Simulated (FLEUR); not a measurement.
# FeP: which magnetic order is lowest

Does FeP prefer parallel or opposed moments?

Main program and level: FLEUR MaX-R8.1; PBE; all-electron FLAPW, Dirac cores, scalar-relativistic bands.

**What experiment says.**

“Anisotropic hyperfine interactions in FeP studied by 57Fe Mossbauer spectroscopy and 31P NMR” (2015, arxiv:1509.06953) quotes from earlier work for FeP, MnP-type orthorhombic, helimagnetic (earlier literature work): moment (Fe1 moment in the two-site helical model) 0.37 μB [literature value from one of two magnetic models that the neutron data could not …].

## 1. The structure

Symmetry: Pnma, No. 62, orthorhombic system. The conventional cell has a = 5.187 Å, b = 3.093 Å, c = 5.793 Å, α = 90.00°, β = 90.00°, γ = 90.00°. Nearest to Fe lie 6 P at 2.26 to 2.35 Å. P has 6 Fe at 2.26 to 2.35 Å nearest. Farther neighbours are not listed.

Structure file:

```cif
data_structure
_symmetry_space_group_name_H-M 'Pnma'
_symmetry_Int_Tables_number 62
_cell_length_a 5.1870
_cell_length_b 3.0930
_cell_length_c 5.7930
_cell_angle_alpha 90.000
_cell_angle_beta 90.000
_cell_angle_gamma 90.000
_cell_volume 92.94
loop_
_atom_site_label
_atom_site_type_symbol
_atom_site_symmetry_multiplicity
_atom_site_Wyckoff_symbol
_atom_site_fract_x
_atom_site_fract_y
_atom_site_fract_z
_atom_site_occupancy
Fe1 Fe 4 c 0.99500 0.75000 0.20000 1
P1 P 4 c 0.81000 0.75000 0.57000 1
```

## 2. Order 1, typed as ferro ++++

The parallel start comes first: it shows whether parallel moments hold.

inpgen writes inp.xml from crystal.txt; cutoffs, mixing, functional, smearing and local orbitals are then set in the file. The k list default-1 (kpts.xml, not shown) is a Γ-centred 8×12×6 mesh; where the ranks do not divide the number of points, some are split in two of half the weight.

The input, inp.xml:

```
<?xml version="1.0" encoding="UTF-8" standalone="no"?>
<fleurInput fleurInputVersion="0.39">
   <comment>
      FeP
   </comment>
   <calculationSetup>
      <cutoffs Kmax="4.4" Gmax="13.2" GmaxXC="13.2" numbands="0"/>
      <scfLoop itmax="90" minDistance="0.00002" maxIterBroyd="15" imix="Anderson" alpha="0.05" precondParam="0.0" spinf="2.0" sdNocoIR="T"/>
      <coreElectrons ctail="T" frcor="F" kcrel="0" coretail_lmax="0"/>
      <xcFunctional name="pbe" relativisticCorrections="F"/>
      <magnetism jspins="2"/>
      <soc l_soc="F" theta="0.0" phi="0.0" spav="F"/>
      <expertModes spex="0" secvar="F"/>
      <geometryOptimization l_f="F" forcealpha="1.0" forcemix="BFGS" epsdisp="0.00001" epsforce="0.00001"/>
      <ldaU l_linMix="F" mixParam="0.05" spinf="1.0"/>
   </calculationSetup>
   <cell>
      <bzIntegration valenceElectrons="84.0" mode="hist" fermiSmearingEnergy="0.00183747">
         <kPointListSelection listName="default-1"/>
         <xi:include xmlns:xi="http://www.w3.org/2001/XInclude" href="kpts.xml"> </xi:include>
      </bzIntegration>
      <xi:include xmlns:xi="http://www.w3.org/2001/XInclude" href="sym.xml"> </xi:include>
      <bulkLattice scale="1.0">
         <bravaisMatrix>
            <row-1>    9.8020094083002007     0.0000000000000000     0.0000000000000000</row-1>
            <row-2>    0.0000000000000000     5.8449229033877996     0.0000000000000000</row-2>
            <row-3>    0.0000000000000000     0.0000000000000000    10.9471834398077998</row-3>
         </bravaisMatrix>
      </bulkLattice>
   </cell>
   <atomSpecies>
      <species name="Iron (Fe) 2.800" element="Fe" atomicNumber="26">
         <mtSphere radius="2.45" gridPoints="811" logIncrement="0.015"/>
         <atomicCutoffs lmax="10" lnonsphr="8"/>
         <electronConfig flipSpins="F">
            <coreConfig>(1s1/2) (2s1/2) (2p1/2) (2p3/2)</coreConfig>
            <valenceConfig>(3s1/2) (3p1/2) (3p3/2) (4s1/2) (3d3/2) (3d5/2)</valenceConfig>
            <stateOccupation state="(3d3/2)" spinUp="1.4" spinDown="1.0"/>
            <stateOccupation state="(3d5/2)" spinUp="3.0" spinDown="0.6"/>
         </electronConfig>
         <energyParameters s="4" p="4" d="3" f="4"/>
         <lo type="SCLO" l="0" n="3" eDeriv="0"/>
         <lo type="SCLO" l="1" n="3" eDeriv="0"/>
      </species>
      <species name="Phosphorous (P)" element="P" atomicNumber="15">
         <mtSphere radius="1.65" gridPoints="547" logIncrement="0.021"/>
         <atomicCutoffs lmax="6" lnonsphr="4"/>
         <electronConfig flipSpins="F">
            <coreConfig>(1s1/2) (2s1/2) (2p1/2) (2p3/2)</coreConfig>
            <valenceConfig>(3s1/2) (3p1/2) (3p3/2)</valenceConfig>
            <stateOccupation state="(3p1/2)" spinUp="0.500000" spinDown="0.500000"/>
            <stateOccupation state="(3p3/2)" spinUp="1.000000" spinDown="1.000000"/>
         </electronConfig>
         <energyParameters s="3" p="3" d="3" f="4"/>
      </species>
   </atomSpecies>
   <atomGroups>
      <atomGroup species="Iron (Fe) 2.800">
         <relPos label="                   1">-.0050000000 -1.000/4.000 1.000/5.000</relPos>
         <relPos label="                   2">.0050000000 1.000/4.000 -1.000/5.000</relPos>
         <relPos label="                   3">-.4950000000 1.000/4.000 -3.000/10.000</relPos>
         <relPos label="                   4">.4950000000 -1.000/4.000 3.000/10.000</relPos>
         <force calculate="T" relaxXYZ="TTT"/>
      </atomGroup>
      <atomGroup species="Phosphorous (P)">
         <relPos label="                   5">-.1900000000 -1.000/4.000 -.4300000000</relPos>
         <relPos label="                   6">.1900000000 1.000/4.000 .4300000000</relPos>
         <relPos label="                   7">-.3100000000 1.000/4.000 .0700000000</relPos>
         <relPos label="                   8">.3100000000 -1.000/4.000 -.0700000000</relPos>
         <force calculate="T" relaxXYZ="TTT"/>
      </atomGroup>
   </atomGroups>
   <output dos="F" band="F" slice="F">
      <bandDOS minEnergy="-.5*Htr" maxEnergy="0.5*Htr" sigma="0.015" storeEVData="T"/>
      <plotting iplot="0" polar="F">
         <plot TwoD="T" vec1="  1.0  0.0  0.0" vec2="  0.0  1.0  0.0" vec3="  0.0  0.0  1.0" zero="  0.0  0.0  0.0" file="plot"/>
      </plotting>
      <moessbauerParams electricFieldGradient="F" isomerShift="F" coreHyperfine="F" valenceHyperfine="F"/>
   </output>
</fleurInput>
```

The input, crystal.txt:

```
FeP
&input film=F cartesian=F /
5.18700000000  0.00000000000  0.00000000000
0.00000000000  3.09300000000  0.00000000000
0.00000000000  0.00000000000  5.79300000000
1.8897261246
1.0 1.0 1.0

8
26 0.99500000000  0.75000000000  0.20000000000 : 2.800
26 0.00500000000  0.25000000000  0.80000000000 : 2.800
26 0.50500000000  0.25000000000  0.70000000000 : 2.800
26 0.49500000000  0.75000000000  0.30000000000 : 2.800
15 0.81000000000  0.75000000000  0.57000000000
15 0.19000000000  0.25000000000  0.43000000000
15 0.69000000000  0.25000000000  0.07000000000
15 0.31000000000  0.75000000000  0.93000000000

&kpt div1=8 div2=12 div3=6 gamma=T /
```

Started as:

```
OMP_NUM_THREADS=1 inpgen -f crystal.txt > inpgen.log  # inp.xml is then edited as shown
OMP_NUM_THREADS=1 mpirun -n 8 fleur_MPI > fleur.log
```

What it wrote:

```text
Welcome to FLEUR        (www.flapw.de)
      MaX-Release 8.1          (www.max-centre.eu)

 ========== k-point set info ==========
 Selected k-point list: default-1
 k-point list type: mesh
 0 x 0 x 0
 Number of k points: 144

 ------------Calculation Setup---------------------------
 Number of MPI-tasks      :            8
 Number of PE/node        :            8
 Number of OMP-threads    :            1
 k-points in parallel     :            8
 pe's per k-point         :            1
 No of k-point loops      :           18
 Eigenvalue solver        :       lapack
 Number of basis functions:          972
 Approximate size of matrices (H+S) per k-point:         0.014 GB
 --------------------------------------------------------
 Iteration:     1   Distance:      24.32189691 me/bohr^3
 Iteration:     2   Distance:      23.41529201 me/bohr^3
 Iteration:     3   Distance:      15.99978223 me/bohr^3
 Iteration:     4   Distance:      11.40661923 me/bohr^3
 Iteration:     5   Distance:      11.82813181 me/bohr^3
 Iteration:     6   Distance:       9.60290714 me/bohr^3
 Iteration:     7   Distance:       9.02354511 me/bohr^3
 Iteration:     8   Distance:       8.68726166 me/bohr^3
 Iteration:     9   Distance:       1.93375433 me/bohr^3
 Iteration:    10   Distance:       1.99773698 me/bohr^3
 Iteration:    11   Distance:       0.68353228 me/bohr^3
 Iteration:    12   Distance:       0.68693609 me/bohr^3
 Iteration:    13   Distance:       0.80029079 me/bohr^3
 Iteration:    14   Distance:       0.26459973 me/bohr^3
 Iteration:    15   Distance:       0.18339223 me/bohr^3
 Iteration:    16   Distance:       0.17634520 me/bohr^3
 Iteration:    17   Distance:       0.14096757 me/bohr^3
 Iteration:    18   Distance:       0.03860821 me/bohr^3
 Iteration:    19   Distance:       0.02299990 me/bohr^3
 Iteration:    20   Distance:       0.01406122 me/bohr^3
 Iteration:    21   Distance:       0.00936947 me/bohr^3
 Iteration:    22   Distance:       0.00316747 me/bohr^3
 Iteration:    23   Distance:       0.00483786 me/bohr^3
 Iteration:    24   Distance:       0.00078954 me/bohr^3
 Iteration:    25   Distance:       0.00030385 me/bohr^3
 Iteration:    26   Distance:       0.00021825 me/bohr^3
 Iteration:    27   Distance:       0.00007625 me/bohr^3
 Iteration:    28   Distance:       0.00001022 me/bohr^3

 ********************************************************************
 Run finished successfully
 Stop message:
   all done
 ********************************************************************

--- out.xml (last complete iteration) ---
<iteration numberForCurrentRun="   28" overallNumber="   28">
         <energyParameters units="Htr">
            <atomicEP atomType="1" spin="1" branch="4s" branchLowest="-2.76" branchHighest="1.62" value="0.2328787370"/>
            <atomicEP atomType="1" spin="1" branch="4p" branchLowest="-1.50" branchHighest="2.15" value="0.3598554264"/>
            <atomicEP atomType="1" spin="1" branch="3d" branchLowest="-9.99" branchHighest="0.49" value="0.3652993931"/>
            <atomicEP atomType="1" spin="1" branch="4f" branchLowest="-9.99" branchHighest="3.27" value="0.6687913551"/>
            <loAtomicEP atomType="1" spin="1" branch="3s" branchLowest="-29.42" branchHighest="-2.76" value="-2.7613550885"/>
            <loAtomicEP atomType="1" spin="1" branch="3p" branchLowest="-24.96" branchHighest="-1.50" value="-1.5159954727"/>
            <atomicEP atomType="2" spin="1" branch="3s" branchLowest="-5.76" branchHighest="2.50" value="-0.2696844844"/>
            <atomicEP atomType="2" spin="1" branch="3p" branchLowest="-3.94" branchHighest="3.00" value="-0.1009255425"/>
            <atomicEP atomType="2" spin="1" branch="3d" branchLowest="-9.99" branchHighest="3.13" value="0.0812796161"/>
            <atomicEP atomType="2" spin="1" branch="4f" branchLowest="-9.99" branchHighest="6.80" value="0.2439698046"/>
            <atomicEP atomType="1" spin="2" branch="4s" branchLowest="-2.74" branchHighest="1.64" value="0.2331557415"/>
            <atomicEP atomType="1" spin="2" branch="4p" branchLowest="-1.48" branchHighest="2.17" value="0.3589928774"/>
            <atomicEP atomType="1" spin="2" branch="3d" branchLowest="-9.99" branchHighest="0.51" value="0.3774796657"/>
            <atomicEP atomType="1" spin="2" branch="4f" branchLowest="-9.99" branchHighest="3.28" value="0.6670324440"/>
            <loAtomicEP atomType="1" spin="2" branch="3s" branchLowest="-29.41" branchHighest="-2.74" value="-2.7417368239"/>
            <loAtomicEP atomType="1" spin="2" branch="3p" branchLowest="-24.96" branchHighest="-1.48" value="-1.4968643599"/>
            <atomicEP atomType="2" spin="2" branch="3s" branchLowest="-5.76" branchHighest="2.50" value="-0.2717171125"/>
            <atomicEP atomType="2" spin="2" branch="3p" branchLowest="-3.94" branchHighest="3.00" value="-0.1030161881"/>
            <atomicEP atomType="2" spin="2" branch="3d" branchLowest="-9.99" branchHighest="3.13" value="0.0791675268"/>
            <atomicEP atomType="2" spin="2" branch="4f" branchLowest="-9.99" branchHighest="6.80" value="0.2418545141"/>
         </energyParameters>
         <bandgap value="0.0004665560" units="eV"/>
         <sumValenceSingleParticleEnergies value="-43.5078520703" units="Htr"/>
         <FermiEnergy value="0.4415749468" units="Htr"/>
         <valenceDensity>
            <mtCharges spin="1">
               <mtCharge atomType="1" total="8.1247874" s="1.2226071" p="3.3223144" d="3.5421009" f="0.0296826"/>
               <mtCharge atomType="2" total="0.8420323" s="0.3534737" p="0.4476351" d="0.0386823" f="0.0019829"/>
            </mtCharges>
            <mtCharges spin="2">
               <mtCharge atomType="1" total="7.6525055" s="1.2179891" p="3.3220430" d="3.0740966" f="0.0302155"/>
               <mtCharge atomType="2" total="0.8555861" s="0.3547181" p="0.4579550" d="0.0407586" f="0.0019283"/>
            </mtCharges>
            <spinDependentCharge spin="1" total="42.8609613" interstitial="6.9936825" mtSpheres="35.8672788"/>
            <spinDependentCharge spin="2" total="41.1390387" interstitial="7.1066723" mtSpheres="34.0323664"/>
            <totalCharge value="84.0000000000"/>
         </valenceDensity>
         <coreStates atomType="     1" atomicNumber=" 26" spin="1" kinEnergy="    574.8284980242" eigValSum="   -360.7793642767" lostElectrons=" 0.000000">
            <state n="1" l="0" j="0.5" energy="-256.4549619531" weight="1.0000000000"/>
            <state n="2" l="0" j="0.5" energy="-29.4229524739" weight="1.0000000000"/>
            <state n="2" l="1" j="0.5" energy="-25.2728923103" weight="1.0000000000"/>
            <state n="2" l="1" j="1.5" energy="-24.8142787697" weight="2.0000000000"/>
         </coreStates>
         <coreStates atomType="     1" atomicNumber=" 26" spin="2" kinEnergy="    574.9173838140" eigValSum="   -360.7509306536" lostElectrons=" 0.000000">
            <state n="1" l="0" j="0.5" energy="-256.4549922169" weight="1.0000000000"/>
            <state n="2" l="0" j="0.5" energy="-29.4142559387" weight="1.0000000000"/>
            <state n="2" l="1" j="0.5" energy="-25.2664300736" weight="1.0000000000"/>
            <state n="2" l="1" j="1.5" energy="-24.8076262122" weight="2.0000000000"/>
         </coreStates>
         <coreStates atomType="     2" atomicNumber=" 15" spin="1" kinEnergy="    167.2877217525" eigValSum="    -93.6128236948" lostElectrons=" 0.003758">
            <state n="1" l="0" j="0.5" energy="-75.9682018551" weight="1.0000000000"/>
            <state n="2" l="0" j="0.5" energy="-5.7755780335" weight="1.0000000000"/>
            <state n="2" l="1" j="0.5" energy="-3.9788101129" weight="1.0000000000"/>
            <state n="2" l="1" j="1.5" energy="-3.9451168466" weight="2.0000000000"/>
         </coreStates>
         <coreStates atomType="     2" atomicNumber=" 15" spin="2" kinEnergy="    167.2877840628" eigValSum="    -93.6138618084" lostElectrons=" 0.003761">
            <state n="1" l="0" j="0.5" energy="-75.9683576276" weight="1.0000000000"/>
            <state n="2" l="0" j="0.5" energy="-5.7757606603" weight="1.0000000000"/>
            <state n="2" l="1" j="0.5" energy="-3.9790435720" weight="1.0000000000"/>
            <state n="2" l="1" j="1.5" energy="-3.9453499743" weight="2.0000000000"/>
         </coreStates>
         <allElectronCharges>
            <spinDependentCharge spin="1" total="82.8609613" interstitial="7.0083068" mtSpheres="75.8526545"/>
            <spinDependentCharge spin="2" total="81.1390387" interstitial="7.1213114" mtSpheres="74.0177272"/>
            <totalCharge value="163.9999999613"/>
         </allElectronCharges>
         <magneticMomentsInMTSpheres units="muBohr">
            <globalMagMoment atomType="1" vec="0.00000   0.00000   0.47228"/>
            <localMagMoment atomType="1" vec="0.00000   0.00000   0.47228"/>
            <globalMagMoment atomType="2" vec="0.00000   0.00000  -0.01355"/>
            <localMagMoment atomType="2" vec="0.00000   0.00000  -0.01355"/>
         </magneticMomentsInMTSpheres>
         <moessbauerParams unitsHFF="kG" unitsIS="e/bohr^3" unitsEFG="Htr/bohr^2">
         </moessbauerParams>
         <totalEnergy value="    -6459.7968420158" units="Htr">
            <sumOfEigenvalues value="    -3678.5357738043">
               <coreElectrons value="-3635.0279217340"/>
               <valenceElectrons value="-43.5078520703"/>
            </sumOfEigenvalues>
            <densityCoulombPotentialIntegral value="-9801.5714777213"/>
            <densityEffectivePotentialIntegral value="-10212.4204525340"/>
            <chargeDenXCDenIntegral value="-316.9182094468"/>
            <FockExchangeEnergyValence value="0.0000000000"/>
            <FockExchangeEnergyCore value="0.0000000000"/>
            <atomTypeDependentContributions atomType="1">
               <electronNucleiInteractionDifferentMTs value="6101.7400594160"/>
               <MadelungTerm value="-24.7499850652"/>
            </atomTypeDependentContributions>
            <atomTypeDependentContributions atomType="2">
               <electronNucleiInteractionDifferentMTs value="1590.6723485051"/>
               <MadelungTerm value="-58.8151794516"/>
            </atomTypeDependentContributions>
            <tkbTimesEntropy value="0.0011290881"/>
            <freeEnergy value="-6459.7979711039"/>
            <extrapolationTo0K value="-6459.7974065598"/>
         </totalEnergy>
         <densityConvergence units="me/bohr^3">
            <chargeDensity spin="1" distance="0.0000075599"/>
            <chargeDensity spin="2" distance="0.0000062912"/>
            <overallChargeDensity distance="0.0000102244"/>
            <spinDensity distance="0.0000094298"/>
         </densityConvergence>
      </iteration>
```

The job ended after 15 min (8 MPI ranks of Arm Neoverse N1, shared host; peak memory 1 GiB; 2 h of CPU time).

Spin moment in the muffin-tin sphere by atom:

| atom | spin moment in the muffin-tin sphere (μB) |
| --- | --- |
| Fe1 | 0.472 |
| Fe2 | 0.472 |
| Fe3 | 0.472 |
| Fe4 | 0.472 |
| P5 | -0.014 |
| P6 | -0.014 |
| P7 | -0.014 |
| P8 | -0.014 |

This step gave:

```
free energy                                                       : -175780.0577 eV
program's band gap on this mesh (in a metal only a level spacing) : 4.67e-4 eV
magnetization                                                     : 1.722 μB
final state                                                       : ferromagnetic
```

After 28 cycles the largest moment stands at 0.472 μB.

(Continued in part 2 of 3.)

[Logs and program files are shortened in this print: banners, set-up blocks, solver, clock and traceback lines can be left out without a mark of their own.]

[Logs are printed without paths, hosts, clocks, repeated set-up lines and the standing remarks that a program may print on its own settings, such as how far it seeks lower states.]

[Hosts, paths, dates, database ids (printed as entryN), source tags and the programs' standing remarks are cut or masked in the printed files.]

[Where a cell is said to come from a database of computed structures, the database is the Materials Project.]
